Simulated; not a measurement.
Entries from a set of simulations; values are calculated unless marked as measured.

### Mo (Im-3m): thermal expansion from first principles

The structure is cubic, space group Im-3m (No. 229). Conventional cell: a = 3.130 Å, b = 3.130 Å, c = 3.130 Å, α = 90.00°, β = 90.00°, γ = 90.00°. Nearest to Mo lie 8 Mo at 2.71 Å.

```xyz
1
Lattice="-1.5651 1.5651 1.5651 1.5651 -1.5651 1.5651 1.5651 1.5651 -1.5651" Properties=species:S:1:pos:R:3 pbc="T T T"
Mo    0.0000    0.0000    0.0000
```

```yaml
method: DFT PBEsol, scalar-relativistic, plane waves, PAW; PAW set soft_1
program: unnamed code
settings_of_one_run: cutoff 487.2 eV, 20×20×20 k-mesh, Methfessel-Paxton occupations, smearing width 0.2 eV, search for lower states off, highest temperature 1200 K, 4×4×4 q-mesh, PAW set soft 1
cost: 4 runs, 7.4 min in all on 8 threads of Arm Neoverse V1, shared host (the runs of this entry)
notes: The program’s warnings: thermal expansion settings. C_P at room temperature is 95 % of the classical 3R an atom. In this metal the study includes the electrons’ free energy, which adds a term that grows with temperature, so the heat capacities need not level off at 3R.
settings_of_these_figures: PBEsol, 487.2 eV, k 20×20×20, q 4×4×4
volume_expansion_coefficient_at_298_k: 15.27 1e-6/K
c_p_at_298_k: 23.75 J/mol-atom/K
entropy_at_298_k: 28.83 J/mol-atom/K
isothermal_bulk_modulus_at_298_k: 272.9 GPa
grueneisen_parameter_at_298_k: 1.640
volume_at_298_k: 15.41 Å³/atom
principal_linear_expansion_coefficients_at_298_k: 5.089, 5.089, 5.089 1e-6/K
```

Near room temperature Mo expands by 15.3 × 10⁻⁶/K in volume by PBEsol, with C_P = 23.8 J/(mol K) per mole of atoms and B_T = 273 GPa. The q-mesh is coarse, and the expansion can converge slowly with it.

[Logs are printed without paths, hosts, clocks, repeated set-up lines and the standing remarks that a program may print on its own settings, such as how far it seeks lower states.]

[Hosts, paths, dates, database ids (printed as entryN), source tags and the programs' standing remarks are cut or masked in the printed files.]

[A step with changed settings may run another functional than the one named; its input shows which.]
